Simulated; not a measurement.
## Zr (P6_3/mmc, 2 atoms in the cell): mode 4 E2g against volume, fitted and tested on a withheld row

System: Zr (P6_3/mmc, 2 atoms in the cell), 2 Zr in the cell. From the study “Phonons of Zr (P6_3/mmc, 2 atoms in the cell) against volume”.

Method: DFT PBEsol, scalar-relativistic, plane waves, PAW; PAW set soft_1. Settings shared by all rows: cutoff 420 eV, 15×15×8 k-mesh. These are harmonic frequencies at zero temperature: anharmonic shifts, linewidths and thermal expansion are left out. The PAW files were made for PBE; the program adapts parts of them to the functional of the run, but their partial waves stay those of PBE, an approximation that was not tested in this session. Only the zone centre was solved, so an instability at another wavevector cannot show here.

Each mode is tracked from rest by its pattern, and modes that stay within 0.3 cm⁻¹ of each other stand once; shape and atoms are relaxed in each cell where symmetry leaves them free; all runs use 15×15×8 k points and Methfessel-Paxton smearing of 0.2 eV.

Computed values, one withheld:

```csv
volume (Å³/atom),mode 4 E2g (cm⁻¹)
20.216,43.88
20.665,?
21.115,51.81
21.564,55.97
22.013,59.84
22.238,61.62
22.462,63.26
22.912,66.25
23.361,68.88
23.81,71.20
```

**Question.** Choose a law, fit it, and give the withheld mode 4 E2g (volume = 20.665 Å³/atom).

**Law.** A mode obeys ln ω = const − γ ln V where its Grüneisen parameter γ is constant; over this range γ drifts, so a cubic in u = ln(V/22.238) is fitted. In symbols, ln ω = c0 + c1 u + c2 u² + c3 u³, with mode 4 E2g in cm⁻¹.

**Fit.** Least squares on 9 rows gives c0 = 4.1195, c1 = 2.83, c2 = -9.2601 and c3 = -17.6223.

```csv
volume (Å³/atom),ln ω,computed,fit,computed − fit
20.216,3.7815,43.88,43.853,0.027
21.115,3.9476,51.81,51.958,-0.148
21.564,4.0248,55.97,55.932,0.038
22.013,4.0917,59.84,59.727,0.113
22.238,4.1210,61.62,61.528,0.092
22.462,4.1473,63.26,63.239,0.021
22.912,4.1934,66.25,66.372,-0.122
23.361,4.2324,68.88,69.016,-0.136
23.81,4.2655,71.20,71.092,0.108
```

At u = 0 the slope gives γ = −c1 = -2.83, and γ changes by −2 c2 = 18.5 per unit of ln V.

**Prediction.** At volume = 20.665 Å³/atom, the fit gives ln ω = 3.8690, so the law predicts 47.895 cm⁻¹. The computed value is 47.78 cm⁻¹, 0.115 below the prediction (0.2 % of it). The row lies between fitted rows, so this is an interpolation.

Wall times in the study that this comes from, which may hold more runs than are used here (PBEsol, Zr, 2 atoms, k-mesh 15×15×8, cutoff 420 eV), all on 4 threads of Arm Neoverse N1, shared host:

| run | runs | wall time |
| --- | --- | --- |
| cell relaxation | 11 | 6.1 to 13 s each |
| DFPT phonons | 10 | 27 to 31 s each |

[Logs are printed without paths, hosts, clocks, repeated set-up lines and the standing remarks that a program may print on its own settings, such as how far it seeks lower states.]

[Hosts, paths, dates, database ids (printed as entryN), source tags and the programs' standing remarks are cut or masked in the printed files.]
